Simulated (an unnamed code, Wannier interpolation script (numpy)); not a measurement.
# Strain and the Hall conductivities of CdAu

How sensitive is the Hall response of CdAu to the lattice?

Main program and level: unnamed code; PBE, plane waves, spinors with spin–orbit coupling; Wannier interpolation.

### 1. Set-up

The structure is cubic, space group Pm-3m (No. 221). Conventional cell: a = 3.320 Å, b = 3.320 Å, c = 3.320 Å, α = 90.00°, β = 90.00°, γ = 90.00°. Nearest to Cd lie 8 Au at 2.88 Å. Au has 8 Cd at 2.88 Å nearest. Farther neighbours are not listed.

The cell is taken from the Crystallography Open Database. 

### 2. SCF on spinors, the unnamed code

Without spin–orbit coupling the spin Hall conductivity of a non-magnetic crystal vanishes, so the run uses two-component states. It also sets the energy scale for the windows of the Wannier step. A path through the zone is solved too, as a test for the model.

The input, input.yaml:

```yaml
crystal:
  lattice:
    - [3.32, 0.0, 0.0]
    - [0.0, 3.32, 0.0]
    - [0.0, 0.0, 3.32]
  atoms:
    - { symbol: Cd, position: [0.5, 0.5, 0.5] }
    - { symbol: Au, position: [0.0, 0.0, 0.0] }
kpoints:
  mp_grid: { grid: [6, 6, 6] }
  band_path:
    path:
      - [0.0, 0.0, 0.0]
      - [0.0, 0.5, 0.0]
      - [0.5, 0.5, 0.0]
      - [0.0, 0.0, 0.0]
      - [0.5, 0.5, 0.5]
      - [0.0, 0.5, 0.0]
    npoints: 15
scf:
  occupations: { method: fermi_dirac, width: 0.05 }
  n_extra_bands: 15
  max_iter: 120
hamiltonian:
  xc: pbe
magnetization:
  noncollinear: true
  spin_orbit: true
output:
  write_bands: true
  eigenvalues: true
checkpoint:
  write: ck
```

Started as:

```sh
dft run input.yaml --threads 2 --pin off --max-ram 5120MiB --backend cpu --events-out ev --progress --plain --runs-dir out
```

Numbers of over 12 decimals in the logs are rounded to 6 here.

The log of the run:

```text
scf.n_extra_bands = 15 over 39 filled bands (N_el = 39.0): the run solves 54 bands
Engine: dft, aarch64-unknown-linux-gnu
Pseudopotentials: kind: paw_fr
Pseudopotential: Cd, paw_fr, valence charge 20, recommended cutoff 420 eV (normal), Cd.paw#standard-fr
Pseudopotential: Au, paw_fr, valence charge 19, recommended cutoff 420 eV (normal), Au.paw#standard-fr
Functional definition: PBE
[...]
k-point 0: bands = [... 35 lower, 14.8153, 15.4768, 15.4768, 22.3093, 22.3093, 23.7374, 23.7374, 23.7374, ... 11 higher]
  k-point 1: bands = [... 35 lower, 14.6877, 15.2691, 15.2691, 20.6296, 20.6296, 23.6788, 23.6788, 24.6142, ... 11 higher]
  k-point 2: bands = [... 35 lower, 14.3705, 14.9975, 14.9975, 17.4700, 17.4700, 25.7710, 25.7710, 26.8453, ... 11 higher]
  k-point 19: bands = [... 35 lower, 15.3808, 20.4675, 20.4675, 20.8328, 20.8328, 21.4578, 21.4578, 22.8646, ... 11 higher]
[key lines of the parts left out:]
SCF converged after 8 iterations
Magnetization: |M| = 0.0000 μB,  M = (+0.0000, +0.0000, +0.0000) μB
Free energy (F): -21444.209071 eV
Fermi energy:    18.597452 eV
```

It took 13 s on 2 threads of Arm Neoverse V1, shared host; peak memory 0.44 GiB; 25 s of CPU time.

Read from the output:

- Fermi energy: 18.60 eV

The run, held to time reversal, converged; its Fermi energy lies at 18.60 eV on this program's zero.

### 3. Wannier functions

The dense sums are done on a tight-binding model made from this coarse mesh. The frozen window covers the Fermi energy, where the model has to be best; the outer window reaches high to give the trial orbitals states to project on.

Trial orbitals: Cd 5s, Cd 5p, Cd 4d, Au 6s, Au 6p and Au 5d (36 spinor functions). The windows are counted from the Fermi energy of the run before: outer to 35.8 eV above it, frozen to 3.0 eV.

input.yaml, the sections that differ from step 2:

```yaml
kpoints:
  mp_grid: { grid: [6, 6, 6] }
checkpoint:
  read: ck
output:
  wannier:
    kmesh: [4, 4, 4]
    projections:
      - { species: Cd, l: s, shell: 5 }
      - { species: Cd, l: p, shell: 5 }
      - { species: Cd, l: d, shell: 4 }
      - { species: Au, l: s, shell: 6 }
      - { species: Au, l: p, shell: 6 }
      - { species: Au, l: d, shell: 5 }
    seedname: w
    disentanglement: { window: [8.58, 54.43], frozen_window: [8.58, 21.6] }
# crystal, scf, hamiltonian, magnetization: as in step 2
```

The log of the run:

```text
Cd: the file doesn't list 5p, so it is added from the neutral free atom; the dataset's partial waves leave at most 1.4e-2 of an orbital's norm unspanned inside its sphere
Au: the file doesn't list 6p, so it is added from the neutral free atom; the dataset's partial waves leave at most 1.8e-2 of an orbital's norm unspanned inside its sphere
[...]
Crystal: 2 atoms, lattice volume = 36.594 Å³
[...]
k-point 0: bands = [... 35 lower, 14.8153, 15.4768, 15.4768, 22.3093, 22.3093, 23.7374, 23.7374, 23.7374, ... 11 higher]
  k-point 1: bands = [... 35 lower, 14.6877, 15.2691, 15.2691, 20.6296, 20.6296, 23.6788, 23.6788, 24.6142, ... 11 higher]
  k-point 2: bands = [... 35 lower, 14.3705, 14.9975, 14.9975, 17.4700, 17.4700, 25.7710, 25.7710, 26.8453, ... 11 higher]
  k-point 19: bands = [... 35 lower, 15.3808, 20.4674, 20.4674, 20.8329, 20.8329, 21.4578, 21.4578, 22.8646, ... 11 higher]
[key lines of the parts left out:]
SCF converged after 3 iterations
Magnetization: |M| = 0.0000 μB,  M = (+0.0000, +0.0000, +0.0000) μB
Free energy (F): -21444.209071 eV
Fermi energy:    18.597458 eV
```

Wall time 25 s (2 threads); peak memory 0.64 GiB; 48 s of CPU time.

The run warns that some states missed the solver's threshold; the test on the path below shows whether that reached the model.

The run wrote the overlaps, projections and energies for the next step.

### 4. Berry-phase sums

Now the model is summed over the zone. Several meshes show the convergence; the finer ones use the symmetry of the state to skip equivalent points.

A script picks the subspace from the projections, lowers the spread by a short descent, and takes spin and orbital operators from the orthonormalised projections. Pairs of states closer than 0.02 eV are damped in the spin and orbital sums (the key broadening serves the optics alone). Meshes are rounded to multiples of the Wannier mesh, and the results are averaged over the point group, which imposes its zeros and equalities. The tops of the windows are set anew from the energies on the Wannier mesh. 

The input, berry.in:

```
seed = w
model = projections
fermi_energy = 18.59745
temperature = 100
threads = 2
electrons = 23
meshes = 20 20 20  44 44 44  64 64 64
reduce_mesh = true
outer_window = 8.58 53.54
frozen_window = 8.58 21.60
subspace_iterations = 15
spread_steps = 150
start = atomic
broadening = 0.1
bands_file = bands.tsv
path = 0 0 0  0 0.5 0  0.5 0.5 0  0 0 0  0.5 0.5 0.5  0 0.5 0
check_window = 1.5
```

Started as:

```sh
python berry.py berry.in
```

The log of the run:

```text
Wannier interpolation of Berry-phase quantities

 bands 92, functions 36, k-points 64 (4 4 4), neighbours 6
 states in the outer window: 66 to 74; frozen: 22 to 28
 subspace: Omega_I = 26.2349 A^2 after 15 iterations; least singular value of the projections 1.18e-01; spread descent 42 steps; share on the trial orbitals 0.9905
 total spread 42.5522 A^2
   n      centre (A)                     spread (A^2)
   1    1.6600    1.6600    1.6600     1.6636
   2    1.6600    1.6600    1.6600     1.6636
   3    1.6600    1.6600    1.6600     1.8201
   4    1.6600    1.6600    1.6600     1.8201
   5    1.6600    1.6600    1.6600     1.8202
   6    1.6600    1.6600    1.6600     1.8202
[...]
sums are averaged over 96 operations of the point group (48 with time reversal)
 Fermi level of the model for 23 electrons at 100 K: 18.4470 eV (-150 meV from the typed one)

 bands on the path within 1.5 eV of the Fermi level: miss against the run's own, r.m.s. 112.4 meV, largest 272 meV (130 levels)
 model ready after 11 s

 anomalous Hall conductivity at the Fermi level (S/cm)
   mesh            T = 0: yz          zx          xy    |  T: yz          zx          xy       seconds   points summed
   20   20   20          0.0         0.0         0.0  |         0.0         0.0         0.0      11.7      8000
   44   44   44          0.0         0.0         0.0  |         0.0         0.0         0.0       6.8      3584
   64   64   64          0.0         0.0         0.0  |         0.0         0.0         0.0      15.8     10560
 mesh 20 20 20: spin Hall z:xy x:yz y:zx     248.3     248.3     248.3; orbital    -449.4    -449.4    -449.4; Nernst   0.000   0.000   0.000
 mesh 44 44 44: spin Hall z:xy x:yz y:zx     245.8     245.8     245.8; orbital    -453.0    -453.0    -453.0; Nernst   0.000   0.000   0.000
 mesh 64 64 64: spin Hall z:xy x:yz y:zx     248.5     248.5     248.5; orbital    -455.1    -455.1    -455.1; Nernst   0.000   0.000   0.000
 largest part removed by the averaging on the shifted mesh 20 20 20 (noise of model and mesh): ahc 0, shc 8, ohc 6

 at the Fermi level, T = 100 K: states below 22.997, density of states 0.571 /eV a cell
[...]
plasma energies xx yy zz (eV):    9.228    9.228    9.228
[...]
spin Hall conductivity ((hbar/e) S/cm); rows current, columns field
   x         0.0        0.0        0.0
             0.0        0.0      248.5
             0.0     -248.5        0.0
   y         0.0        0.0     -248.5
             0.0        0.0        0.0
           248.5        0.0        0.0
   z         0.0      248.5        0.0
          -248.5        0.0        0.0
             0.0        0.0        0.0
 orbital (atom-centred) Hall conductivity ((hbar/e) S/cm); rows current, columns field
   x         0.0        0.0        0.0
             0.0        0.0     -455.1
             0.0      455.1        0.0
   y         0.0        0.0      455.1
             0.0        0.0        0.0
          -455.1        0.0        0.0
   z         0.0     -455.1        0.0
           455.1        0.0        0.0
             0.0        0.0        0.0
[...]
done after 46 s
```

The job ended after 46 s (2 threads; peak memory 0.33 GiB; 83 s of CPU time).

The model misses the run's bands near the Fermi energy by more than 50 meV r.m.s. or 400 meV, so its sums are not taken as properties.

Numbers from this step:

- least singular value of the projections: 0.1182
- miss along the path near the Fermi energy, r.m.s.: 0.1124 eV
- miss along the path near the Fermi energy, largest: 0.2717 eV

### 5. SCF on spinors, the unnamed code

The cell is changed (volume strain -0.060, counted from the unstrained cell), and the chain is run anew.

The cell differs from the one that the last finished run ended in (a 3.320 → 3.252 Å, b 3.320 → 3.252 Å, c 3.320 → 3.252 Å).

input.yaml, the sections that differ from step 3:

```yaml
crystal:
  lattice:
    - [3.25222588, 0.0, 0.0]
    - [0.0, 3.25222588, 0.0]
    - [0.0, 0.0, 3.25222588]
  atoms:
    - { symbol: Cd, position: [0.5, 0.5, 0.5] }
    - { symbol: Au, position: [0.0, 0.0, 0.0] }
kpoints:
  mp_grid: { grid: [7, 7, 7] }
  band_path:
    path:
      - [0.0, 0.0, 0.0]
      - [0.0, 0.5, 0.0]
      - [0.5, 0.5, 0.0]
      - [0.0, 0.0, 0.0]
      - [0.5, 0.5, 0.5]
      - [0.0, 0.5, 0.0]
    npoints: 15
output:
  write_bands: true
  eigenvalues: true
checkpoint:
  write: ck
# scf, hamiltonian, magnetization: as in step 3
```

Started as:

```sh
dft run input.yaml --threads 2 --pin off --max-ram 5120MiB --backend cpu --events-out ev --progress --plain --runs-dir out
```

The log of the run:

```text
[...]
Crystal: 2 atoms, lattice volume = 34.399 Å³
Basis set: ecut = 420 eV, 691 PW (Γ)
Bands: 54, of which v1, the nominal top of the filled ones, is band 39 counted from 1 (38 counted from 0)
Symmetry: 48 space group operations + 48 with time reversal
[...]
k-points: 20 of 343
Projection manifold: j_resolved (fully-relativistic pseudo-atomic orbitals)
[...]
k-point 0: bands = [... 35 lower, 16.1987, 16.9012, 16.9012, 23.8590, 23.8590, 25.3709, 25.3709, 25.3709, ... 11 higher]
  k-point 1: bands = [... 35 lower, 16.0835, 16.7132, 16.7132, 22.6933, 22.6933, 25.1495, 25.1495, 26.0822, ... 11 higher]
  k-point 2: bands = [... 35 lower, 15.7682, 16.4206, 16.4206, 19.8277, 19.8277, 26.8416, 26.8416, 27.9328, ... 11 higher]
  k-point 19: bands = [... 35 lower, 16.7025, 20.8281, 20.8281, 22.5610, 22.5610, 23.1672, 23.1672, 23.9378, ... 11 higher]
[key lines of the parts left out:]
SCF converged after 8 iterations
Magnetization: |M| = 0.0000 μB,  M = (+0.0000, +0.0000, +0.0000) μB
Free energy (F): -21444.118926 eV
Fermi energy:    20.273113 eV
```

The job ended after 14 s (2 threads; peak memory 0.43 GiB; 26 s of CPU time).

This step gave:

- Fermi energy: 20.27 eV

The run, held to time reversal, converged; its Fermi energy lies at 20.27 eV on this program's zero.

### 6. The Wannier set

The Wannier step is made anew for this run.

Trial orbitals: Cd 5s, Cd 5p, Cd 4d, Au 6s, Au 6p and Au 5d (36 spinor functions). The windows are counted from the Fermi energy of the run before: outer to 37.3 eV above it, frozen to 3.0 eV.

input.yaml, the sections that differ from step 5:

```yaml
kpoints:
  mp_grid: { grid: [7, 7, 7] }
checkpoint:
  read: ck
output:
  wannier:
    kmesh: [4, 4, 4]
    projections:
      - { species: Cd, l: s, shell: 5 }
      - { species: Cd, l: p, shell: 5 }
      - { species: Cd, l: d, shell: 4 }
      - { species: Au, l: s, shell: 6 }
      - { species: Au, l: p, shell: 6 }
      - { species: Au, l: d, shell: 5 }
    seedname: w
    disentanglement:
      window: [9.57, 57.61]
      frozen_window: [9.57, 23.27]
      conv_tol: 1.0e-07
      mix: 1.0
    minimise: true
    conv_tol: 1.0e-05
    max_iter: 1500
    write_tb: true
# crystal, scf, hamiltonian, magnetization: as in step 5
```

The log of the run:

```text
[...]
Crystal: 2 atoms, lattice volume = 34.399 Å³
Basis set: ecut = 420 eV, 691 PW (Γ)
Bands: 54, of which v1, the nominal top of the filled ones, is band 39 counted from 1 (38 counted from 0)
Symmetry: 48 space group operations + 48 with time reversal
[...]
k-points: 20 of 343
Projection manifold: j_resolved (fully-relativistic pseudo-atomic orbitals)
[...]
k-point 2: bands = [... 35 lower, 15.7682, 16.4206, 16.4206, 19.8277, 19.8277, 26.8416, 26.8416, 27.9328, ... 11 higher]
  k-point 19: bands = [... 35 lower, 16.7026, 20.8281, 20.8281, 22.5610, 22.5610, 23.1672, 23.1672, 23.9378, ... 11 higher]
Wannier search: line search 1 of at most 1500: gauge-dependent spread (as the search counts it) 16.3030141 Å², largest recent change 5.9e0 Å² and fall left 5.4e-2 Å² against conv_tol 1.0e-5 Å², 0 stops escaped
[key lines of the parts left out:]
SCF converged after 3 iterations
Magnetization: |M| = 0.0000 μB,  M = (+0.0000, +0.0000, +0.0000) μB
Free energy (F): -21444.118926 eV
Fermi energy:    20.273126 eV
```

Run time: 29 s. Hardware: 2 threads; peak memory 0.63 GiB; 54 s of CPU time.

This step gave:

```
gauge-invariant spread                         : 25.80 Å²
total spread                                   : 31.84 Å²
line searches of the spread                    : 34
subspace iterations                            : 36
mean miss of frozen states between mesh points : 0.01910 eV
```

The run warns that some states missed the solver's threshold; the test on the path below shows whether that reached the model.

### 7. Interpolation on dense meshes

The script again builds its own model from the overlaps and sums it.

berry.in: that of step 4 with these lines changed.

```diff
@@ -2,3 +2,3 @@
 model = projections
-fermi_energy = 18.59745
+fermi_energy = 20.27311
 temperature = 100
@@ -8,4 +8,4 @@
 reduce_mesh = true
-outer_window = 8.58 53.54
-frozen_window = 8.58 21.60
+outer_window = 9.57 56.22
+frozen_window = 9.57 23.27
 subspace_iterations = 15
```

Started as:

```sh
python berry.py berry.in
```

The log of the run:

```text
Wannier interpolation of Berry-phase quantities

 bands 92, functions 36, k-points 64 (4 4 4), neighbours 6
 states in the outer window: 66 to 74; frozen: 22 to 28
 subspace: Omega_I = 25.7156 A^2 after 15 iterations; least singular value of the projections 1.09e-01; spread descent 45 steps; share on the trial orbitals 0.9898
 total spread 41.7379 A^2
   n      centre (A)                     spread (A^2)
   1    1.6261    1.6261    1.6261     1.6182
   2    1.6261    1.6261    1.6261     1.6182
   3    1.6261    1.6261    1.6261     1.7692
   4    1.6261    1.6261    1.6261     1.7692
   5    1.6261    1.6261    1.6261     1.7693
   6    1.6261    1.6261    1.6261     1.7693
[...]
sums are averaged over 96 operations of the point group (48 with time reversal)
 Fermi level of the model for 23 electrons at 100 K: 20.0300 eV (-243 meV from the typed one)

 bands on the path within 1.5 eV of the Fermi level: miss against the run's own, r.m.s. 130.3 meV, largest 297 meV (108 levels)
 model ready after 10 s

 anomalous Hall conductivity at the Fermi level (S/cm)
   mesh            T = 0: yz          zx          xy    |  T: yz          zx          xy       seconds   points summed
   20   20   20          0.0         0.0         0.0  |         0.0         0.0         0.0      11.1      8000
   44   44   44          0.0         0.0         0.0  |         0.0         0.0         0.0       5.1      3584
   64   64   64          0.0         0.0         0.0  |         0.0         0.0         0.0      16.7     10560
 mesh 20 20 20: spin Hall z:xy x:yz y:zx     249.5     249.5     249.5; orbital    -447.7    -447.7    -447.7; Nernst   0.000   0.000   0.000
 mesh 44 44 44: spin Hall z:xy x:yz y:zx     254.9     254.9     254.9; orbital    -450.3    -450.3    -450.3; Nernst   0.000   0.000   0.000
 mesh 64 64 64: spin Hall z:xy x:yz y:zx     250.6     250.6     250.6; orbital    -450.8    -450.8    -450.8; Nernst   0.000   0.000   0.000
 largest part removed by the averaging on the shifted mesh 20 20 20 (noise of model and mesh): ahc 0, shc 4, ohc 7

 at the Fermi level, T = 100 K: states below 23.002, density of states 0.505 /eV a cell
[...]
plasma energies xx yy zz (eV):    9.139    9.139    9.139
[...]
spin Hall conductivity ((hbar/e) S/cm); rows current, columns field
   x         0.0        0.0        0.0
             0.0        0.0      250.6
             0.0     -250.6        0.0
   y         0.0        0.0     -250.6
             0.0        0.0        0.0
           250.6        0.0        0.0
   z         0.0      250.6        0.0
          -250.6        0.0        0.0
             0.0        0.0        0.0
 orbital (atom-centred) Hall conductivity ((hbar/e) S/cm); rows current, columns field
   x         0.0        0.0        0.0
             0.0        0.0     -450.8
             0.0      450.8        0.0
   y         0.0        0.0      450.8
             0.0        0.0        0.0
          -450.8        0.0        0.0
   z         0.0     -450.8        0.0
           450.8        0.0        0.0
             0.0        0.0        0.0
[...]
done after 43 s
```

Elapsed: 43 s, on 2 threads; peak memory 0.33 GiB.

The model misses the run's bands near the Fermi energy by more than 50 meV r.m.s. or 400 meV, so its sums are not taken as properties.

Read from the output:

```
least singular value of the projections            : 0.1093
miss along the path near the Fermi energy, r.m.s.  : 0.1303 eV
miss along the path near the Fermi energy, largest : 0.2974 eV
```

### 8. Self-consistent run, the unnamed code

The cell is changed (volume strain +0.060, counted from the unstrained cell), and the chain is run anew.

The cell differs from the one that the last finished run ended in (a 3.252 → 3.385 Å, b 3.252 → 3.385 Å, c 3.252 → 3.385 Å).

input.yaml, the sections that differ from step 6:

```yaml
crystal:
  lattice:
    - [3.38511457, 0.0, 0.0]
    - [0.0, 3.38511457, 0.0]
    - [0.0, 0.0, 3.38511457]
  atoms:
    - { symbol: Cd, position: [0.5, 0.5, 0.5] }
    - { symbol: Au, position: [0.0, 0.0, 0.0] }
kpoints:
  mp_grid: { grid: [6, 6, 6] }
  band_path:
    path:
      - [0.0, 0.0, 0.0]
      - [0.0, 0.5, 0.0]
      - [0.5, 0.5, 0.0]
      - [0.0, 0.0, 0.0]
      - [0.5, 0.5, 0.5]
      - [0.0, 0.5, 0.0]
    npoints: 15
output:
  write_bands: true
  eigenvalues: true
checkpoint:
  write: ck
# scf, hamiltonian, magnetization: as in step 6
```

Started as:

```sh
dft run input.yaml --threads 2 --pin off --max-ram 5120MiB --backend cpu --events-out ev --progress --plain --runs-dir out
```

The log of the run:

```text
[...]
Crystal: 2 atoms, lattice volume = 38.790 Å³
Basis set: ecut = 420 eV, 739 PW (Γ)
Bands: 54, of which v1, the nominal top of the filled ones, is band 39 counted from 1 (38 counted from 0)
Symmetry: 48 space group operations + 48 with time reversal
[...]
k-points: 20 of 216
Projection manifold: j_resolved (fully-relativistic pseudo-atomic orbitals)
[...]
k-point 0: bands = [... 35 lower, 13.6082, 14.2304, 14.2304, 20.9354, 20.9354, 22.2890, 22.2890, 22.2890, ... 11 higher]
  k-point 1: bands = [... 35 lower, 13.5039, 14.0499, 14.0499, 19.2133, 19.2133, 22.2041, 22.2041, 23.0996, ... 11 higher]
  k-point 2: bands = [... 35 lower, 13.2414, 13.8106, 13.8106, 16.1390, 16.1390, 24.1599, 24.1599, 25.1866, ... 11 higher]
  k-point 19: bands = [... 35 lower, 14.1351, 18.9103, 18.9103, 19.2544, 19.2544, 20.0518, 20.0518, 21.3986, ... 11 higher]
[key lines of the parts left out:]
SCF converged after 8 iterations
Magnetization: |M| = 0.0000 μB,  M = (+0.0000, +0.0000, +0.0000) μB
Free energy (F): -21444.246423 eV
Fermi energy:    17.214157 eV
```

The job ended after 14 s (2 threads; peak memory 0.45 GiB; 28 s of CPU time).

This step gave:

```
Fermi energy : 17.21 eV
```

The run, held to time reversal, converged; its Fermi energy lies at 17.21 eV on this program's zero.

[end of part 1 of 2]

[Logs and program files are shortened in this print: banners, set-up blocks, solver, clock and traceback lines can be left out without a mark of their own.]

[Logs are printed without paths, hosts, clocks, repeated set-up lines and the standing remarks that a program may print on its own settings, such as how far it seeks lower states.]

[Hosts, paths, dates, database ids (printed as entryN), source tags and the programs' standing remarks are cut or masked in the printed files.]

[Where a cell is said to come from a database of computed structures, the database is the Materials Project.]

[Lattice constants of own cells that a recipe calls measured were typed without a cited source.]
